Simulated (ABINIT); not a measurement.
MgO (Fm-3m), treated twice.

```xyz
2
Lattice="0.0000 2.0970 2.0970 2.0970 0.0000 2.0970 2.0970 2.0970 0.0000" Properties=species:S:1:pos:R:3 pbc="T T T"
Mg    0.0000    0.0000    0.0000
O     2.0970    2.0970    2.0970
```

The cell and positions are those that the Materials Project relaxed with its own functionals (PBE, PBE+U or r2SCAN), kept fixed.

The first (ABINIT, G0W0 on PBE, norm-conserving files, 6×6×6 mesh, 66 bands, screening to 149.7 eV, Godby-Needs plasmon pole) moved the gap on the mesh from 4.89 eV to 7.07 eV.

What gap does the second give (ABINIT, G0W0 on PBE, norm-conserving files, 6×6×6 mesh, 100 bands, screening to 203.5 eV, Godby-Needs plasmon pole)?

7.18 eV, that is +0.12 eV from the first. More bands and a higher cutoff deepen the correlation part, unequally for the two edges.

In the G0W0 run levels were corrected at 3 k points alone, so a gap called «on the mesh» is the least over those, and an edge elsewhere would be missed.

Measured cost of this study's runs, whether or not they are used above (ABINIT, PBE, MgO, 2 atoms, cutoff 38 Ha), all on 4 MPI ranks of Arm Neoverse V2, shared host:

| run | k-mesh | bands | screening cutoff | frequencies | wall time |
| --- | --- | --- | --- | --- | --- |
| SCF | 8×8×8 | – | – | – | 4 s |
| states at fixed density | 6×6×6 | 484 | – | – | 13 s |
| screening | 6×6×6 | 66 | 5.5 Ha | plasmon pole | 33 s |
| G0W0 self-energy | 6×6×6 | 66 | 5.5 Ha | plasmon pole | 4 s |
| screening | 6×6×6 | 100 | 7.5 Ha | plasmon pole | 55 s |
| G0W0 self-energy | 6×6×6 | 100 | 7.5 Ha | plasmon pole | 7.7 s |

Each time is that of one step. Some steps read the files of earlier runs, which need not all be listed here.

[Paths, hosts, dates, memory and timing lines, banners, echoed tables and standing remarks are left out of the program output.]

[Logs are printed without paths, hosts, clocks, repeated set-up lines and the standing remarks that a program may print on its own settings, such as how far it seeks lower states.]

[Runs of the session that timed out or met a known fault of the program may be left out.]

[Hosts, paths, dates, database ids (printed as entryN), source tags and the programs' standing remarks are cut or masked in the printed files.]

[G0W0 gaps are taken among the corrected bands and points alone; a level outside them can change the order at an edge.]

[Where the unnamed code stands beside ABINIT at settings called matched, ABINIT's density can come from a denser mesh and the files from another edition; pairs whose starting gaps differed by over 0.03 eV were left out, so agreement reads better than it is.]
